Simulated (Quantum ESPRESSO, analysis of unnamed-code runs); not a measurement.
# V_O (site 1) in TaAlO4 (C2/m): configuration coordinates (+1/0) (Quantum ESPRESSO), part 2 of 2

How strongly does a change of charge (+1/0) at V_O (site 1) couple to the lattice of TaAlO4 (C2/m)? Model: a cell of 48 host atoms with 1 O taken out.

Quantum ESPRESSO 7.5; Quantum ESPRESSO plane-wave DFT, LDA, GBRV 1.5 LDA potentials; two charge states of a defect supercell and the line between their minima.

So far: Set-up; Relaxation at charge +1.

## 3. Relaxation at charge 0

Level of this step: Quantum ESPRESSO plane-wave DFT, LDA, GBRV 1.5 LDA potentials; relaxation of all atoms of a defect supercell at fixed charge in a uniform background (Quantum ESPRESSO).

The state with one electron more starts from the ideal cell with other random displacements.

pw.in

```
&CONTROL
  calculation = 'relax'
  prefix = 'pwscf'
  outdir = './tmp'
  pseudo_dir = './pseudo'
  tprnfor = .true.
  disk_io = 'low'
  nstep = 90
  forc_conv_thr = 0.00047
  etot_conv_thr = 0.0001
/
&SYSTEM
  ibrav = 0
  nat = 47
  ntyp = 3
  ecutwfc = 45
  ecutrho = 360
  nbnd = 165
  occupations = 'smearing'
  smearing = 'fd'
  degauss = 0.00073499
  nosym = .true.
/
&ELECTRONS
  conv_thr = 5d-08
  electron_maxstep = 100
  mixing_beta = 0.5
/
&IONS
  ion_dynamics = 'bfgs'
/
ATOMIC_SPECIES
Ta   180.9479 ta_lda_v1.uspp.F.UPF
Al    26.9815 al_lda_v1.uspp.F.UPF
O     15.9990 o_lda_v1.2.uspp.F.UPF
CELL_PARAMETERS angstrom
  -1.9523723781    3.7566308328    6.1048299631
  10.1151766920    0.0000000000    6.1099763413
  12.0675490700    3.7566308328    0.0051463782
ATOMIC_POSITIONS crystal
Ta     0.0620590094    0.1672263041    0.4377365904
Ta     0.0617731298    0.1725494778    0.9331249909
Ta     0.5646783540    0.6665882068    0.4391785127
[... 2 atom lines left out ...]
Ta     0.4383092540    0.3345221084    0.5584690589
[... 3 atom lines left out ...]
Al     0.3093421152    0.5096282688    0.6909431478
[... 19 atom lines left out ...]
O      0.5946685160    0.5389651050    0.4017911766
[... 6 atom lines left out ...]
O      0.1867401279    0.3382981366    0.8002770749
[... 7 atom lines left out ...]
O      0.4387955795    0.7053896251    0.5593533586
[... 1 atom line left out ...]
O      0.9389303127    0.2007149740    0.5614019692
K_POINTS gamma
```

Command:

```bash
OMP_NUM_THREADS=1 mpirun -n 4 pw.x -in pw.in > pw.out
```

The program printed:

```text
[shortened: banners, details of potentials and solvers, and blank lines are left out]
[banner, memory and clock lines left out]
     gamma-point specific algorithms are used
     one sub-group per band group will be used
     bravais-lattice index     =            0
     lattice parameter (alat)  =      14.0391  a.u.
     unit-cell volume          =    3735.7430 (a.u.)^3
     number of atoms/cell      =           47
     number of atomic types    =            3
     number of electrons       =       314.00
     number of Kohn-Sham states=          165
     kinetic-energy cutoff     =      45.0000  Ry
     charge density cutoff     =     360.0000  Ry
     scf convergence threshold =      5.0E-08
     mixing beta               =       0.5000
     number of iterations used =            8  plain     mixing
     energy convergence thresh.=      1.0E-04
     force convergence thresh. =      4.7E-04
     Exchange-correlation= SLA  PZ   NOGX NOGC
                           (   1   1   0   0   0   0   0)
     nstep                     =           90
     crystal axes: (cart. coord. in units of alat)
               a(1) = (  -0.262797   0.505658   0.821735 )
               a(2) = (   1.361544   0.000000   0.822427 )
               a(3) = (   1.624341   0.505658   0.000693 )
     PseudoPot. # 1 for Ta read from file:
     ta_lda_v1.uspp.F.UPF
     Pseudo is Ultrasoft + core correction, Zval = 13.0
[...]
PseudoPot. # 2 for Al read from file:
     al_lda_v1.uspp.F.UPF
     Pseudo is Ultrasoft + core correction, Zval =  3.0
[...]
PseudoPot. # 3 for O  read from file:
     o_lda_v1.2.uspp.F.UPF
[...]
Total force =     0.001859     Total SCF correction =     0.000045
[...]
number of scf cycles    =  18
     number of bfgs steps    =  17
     energy             old  =   -2195.0989330976 Ry
     energy             new  =   -2195.0989390582 Ry
     CASE: energy            _new < energy            _old
     new trust radius        =       0.0023903439 bohr
[...]
ATOMIC_POSITIONS (crystal)
Ta               0.0626921231        0.1687776457        0.4363469463
[...]
Self-consistent Calculation
     iteration #  1     ecut=    45.00 Ry     beta= 0.50
     total energy              =   -2195.09894328 Ry
     estimated scf accuracy    <       0.00000447 Ry
     iteration #  2     ecut=    45.00 Ry     beta= 0.50
[...]
total energy              =   -2195.09894380 Ry
     estimated scf accuracy    <          7.5E-10 Ry
     iteration #  7     ecut=    45.00 Ry     beta= 0.50
[...]
k = 0.0000 0.0000 0.0000 (  9510 PWs)   bands (ev):
   -60.4037 -60.3924 -60.3854 -60.3840 -60.3590 -60.3577 -60.2597 -60.0798
[...]
the Fermi energy is     9.2524 ev
!    total energy              =   -2195.09894380 Ry
     estimated scf accuracy    <          1.9E-10 Ry
[...]
convergence has been achieved in   7 iterations
     Forces acting on atoms (cartesian axes, Ry/au):
     atom    1 type  1   force =    -0.00003162   -0.00002076   -0.00005925
[...]
Total force =     0.001622     Total SCF correction =     0.000038
[...]
bfgs converged in  19 scf cycles and  18 bfgs steps
[...]
End of BFGS Geometry Optimization
     Final energy             =   -2195.0989438024 Ry
[...]
ATOMIC_POSITIONS (crystal)
Ta               0.0626921231        0.1687776457        0.4363469463
```

The steps of the relaxation:

| step | energy less that of the first step (eV) |
| --- | --- |
| 0 | 0.0000 |
| 1 | -0.2864 |
| 2 | -0.3800 |
| 3 | -0.4212 |
| 4 | -0.4459 |
| 5 | -0.4626 |
| 6 | -0.4743 |
| 7 | -0.4804 |
| 8 | -0.4840 |
| 9 | -0.4862 |
| 10 | -0.4877 |
| 11 | -0.4886 |
| 12 | -0.4891 |
| 13 | -0.4895 |
| 14 | -0.4897 |
| 15 | -0.4899 |
| 16 | -0.4900 |
| 17 | -0.4901 |
| 18 | -0.4901 |

The atoms that moved most (Å):

| atom | dx | dy | dz | length |
| --- | --- | --- | --- | --- |
| O33 | 0.117 | -0.004 | 0.041 | 0.124 |
| Al10 | -0.113 | -0.006 | 0.010 | 0.114 |
| Ta6 | 0.090 | 0.008 | -0.007 | 0.091 |
| O38 | -0.071 | -0.005 | 0.011 | 0.072 |
| O45 | -0.053 | 0.002 | -0.046 | 0.070 |
| O24 | 0.045 | -0.035 | 0.006 | 0.058 |
| O32 | -0.046 | 0.028 | -0.019 | 0.058 |
| O42 | 0.019 | -0.012 | 0.046 | 0.051 |

Levels next to the filling edge at the end (bands from 1, the run's own zero):

| spin | band | energy (eV) | filled by count |
| --- | --- | --- | --- |
| both | 153 | 6.229 | yes |
| both | 154 | 6.238 | yes |
| both | 155 | 6.327 | yes |
| both | 156 | 6.363 | yes |
| both | 157 | 8.790 | yes |
| both | 158 | 10.443 | no |
| both | 159 | 10.678 | no |
| both | 160 | 10.860 | no |
| both | 161 | 10.995 | no |
| both | 162 | 11.114 | no |

From the first step to the last the energy fell by 0.490 eV, and the largest move was 0.12 Å (O33).

## 4. Single points along the line

The straight line between the two minima reduces the change of structure to one coordinate; points past both ends test how harmonic the wells are.

R(λ) = R₀ + λ (R₁ − R₀), centre of mass held: λ = 0 is the minimum of charge 0, λ = 1 that of charge +1. One of the runs, charge +1 at λ = 0:

pw.in

```
&CONTROL
  calculation = 'scf'
  prefix = 'pwscf'
  outdir = './tmp'
  pseudo_dir = './pseudo'
  tprnfor = .true.
  disk_io = 'low'
/
&SYSTEM
  ibrav = 0
  nat = 47
  ntyp = 3
  ecutwfc = 45
  ecutrho = 360
  nbnd = 165
  occupations = 'smearing'
  smearing = 'fd'
  degauss = 0.00073499
  nspin = 2
  starting_magnetization(1) = 0.0385
  starting_magnetization(2) = 0.1667
  starting_magnetization(3) = 0.0833
  tot_magnetization = 1
  tot_charge = 1
  nosym = .true.
/
&ELECTRONS
  conv_thr = 5d-08
  electron_maxstep = 100
  mixing_beta = 0.3
  startingpot = 'file'
  startingwfc = 'file'
/
ATOMIC_SPECIES
Ta   180.9479 ta_lda_v1.uspp.F.UPF
Al    26.9815 al_lda_v1.uspp.F.UPF
O     15.9990 o_lda_v1.2.uspp.F.UPF
CELL_PARAMETERS angstrom
  -1.9523723781    3.7566308328    6.1048299631
  10.1151766920    0.0000000000    6.1099763413
  12.0675490700    3.7566308328    0.0051463782
ATOMIC_POSITIONS crystal
Ta     0.0626921231    0.1687776457    0.4363469463
Ta     0.0621614030    0.1678623258    0.9365635848
Ta     0.5618473275    0.6683808919    0.4369228960
[... 2 atom lines left out ...]
Ta     0.4351755882    0.3364480580    0.5637983974
[... 3 atom lines left out ...]
Al     0.3139291948    0.5066355792    0.6848039213
[... 19 atom lines left out ...]
O      0.5920612531    0.5350770204    0.4068135103
[... 6 atom lines left out ...]
O      0.1932413568    0.3329543174    0.8051562494
[... 7 atom lines left out ...]
O      0.4380724652    0.6985582654    0.5606038439
[... 1 atom line left out ...]
O      0.9400425062    0.2036686455    0.5599998207
K_POINTS gamma
```

The program printed:

```text
[shortened: banners, details of potentials and solvers, and blank lines are left out]
[banner, memory and clock lines left out]
     gamma-point specific algorithms are used
     one sub-group per band group will be used
     bravais-lattice index     =            0
     lattice parameter (alat)  =      14.0391  a.u.
     unit-cell volume          =    3735.7430 (a.u.)^3
     number of atoms/cell      =           47
     number of atomic types    =            3
     number of electrons       =       313.00 (up: 157.00, down: 156.00)
     number of Kohn-Sham states=          165
     kinetic-energy cutoff     =      45.0000  Ry
     charge density cutoff     =     360.0000  Ry
     scf convergence threshold =      5.0E-08
     mixing beta               =       0.3000
     number of iterations used =            8  plain     mixing
     Exchange-correlation= SLA  PZ   NOGX NOGC
                           (   1   1   0   0   0   0   0)
     crystal axes: (cart. coord. in units of alat)
[...]
total energy              =   -2188.37725720 Ry
     estimated scf accuracy    <      28.42310686 Ry
     total magnetization       =     1.00 Bohr mag/cell
[...]
iteration # 15     ecut=    45.00 Ry     beta= 0.30
[...]
k = 0.0000 0.0000 0.0000 (  9510 PWs)   bands (ev):
   -61.0735 -60.7162 -60.5914 -60.4658 -60.0915 -60.0902 -60.0433 -60.0419
[...]
k = 0.0000 0.0000 0.0000 (  9510 PWs)   bands (ev):
   -60.9821 -60.7037 -60.5886 -60.4658 -60.0911 -60.0897 -60.0432 -60.0418
[...]
the spin up/dw Fermi energies are     9.3696    7.0941 ev
!    total energy              =   -2195.71537530 Ry
     estimated scf accuracy    <       0.00000004 Ry
[...]
total magnetization       =     1.00 Bohr mag/cell
     absolute magnetization    =     1.06 Bohr mag/cell
     convergence has been achieved in  15 iterations
     Forces acting on atoms (cartesian axes, Ry/au):
     atom    1 type  1   force =    -0.00965937   -0.00011496   -0.00122160
[...]
Total force =     0.227067     Total SCF correction =     0.000454
```

Energies over each state's relaxed minimum (eV):

| λ | Q (amu½ Å) | charge +1 | charge 0 |
| --- | --- | --- | --- |
| -0.4 | -1.084 | 1.3793 | 0.1091 |
| 0 | 0.000 | 0.7155 | 0.0000 |
| 0.5 | 1.355 | 0.1839 | 0.1572 |
| 1 | 2.709 | 0.0000 | 0.6144 |
| 1.4 | 3.793 | 0.1286 | 1.1847 |

## 5. Configuration-coordinate diagram

Each curve is fitted by a parabola E = ½ Ω² Q² through its minimum; S = relaxation energy / ħΩ.

ΔQ = 2.709 amu½ Å, ΔR = 0.376 Å, modal mass 52.0 amu.

| state | ħΩ (meV) | relaxation energy (eV) | S | largest miss (meV) |
| --- | --- | --- | --- | --- |
| charge +1 | 28.4 | 0.715 | 25.21 | 15.5 |
| charge 0 | 26.3 | 0.614 | 23.36 | 11.9 |

## 6. Outcome

```
ΔQ                                 : 2.71 amu½ Å
relaxation energy of charge plus 1 : 0.72 eV
relaxation energy of charge 0      : 0.61 eV
Huang–Rhys factor of charge 0      : 23.4
```

What this shows: The change of charge moves the atoms by ΔQ = 2.71 amu½ Å, and the cell's lattice takes up 0.72 eV (charge +1) and 0.61 eV (charge 0). From the minimum of charge 0 to that of charge +1 the largest moves are about 0.26 Å, by Al10, 1.7 Å from the defect's centre. These are differences at fixed charge from uncorrected cell energies; ions beyond the cell can't answer, so in an ionic host they are too small. No level is placed here, since that needs the host's edges and a correction. Limits: one start from small random displacements, which can miss a deeper distorted minimum; one cell of 47 atoms at the zone centre, images 7.4 Å apart; that one point can miss the host's band edges, so a level near an edge may be bound by the sampling alone; LDA makes the gap too small and tends to spread out bound carriers; no spin–orbit coupling, which matters for the heavy atoms here.

[Logs are printed without paths, hosts, clocks, repeated set-up lines and the standing remarks that a program may print on its own settings, such as how far it seeks lower states.]

[Hosts, paths, dates, database ids (printed as entryN), source tags and the programs' standing remarks are cut or masked in the printed files.]
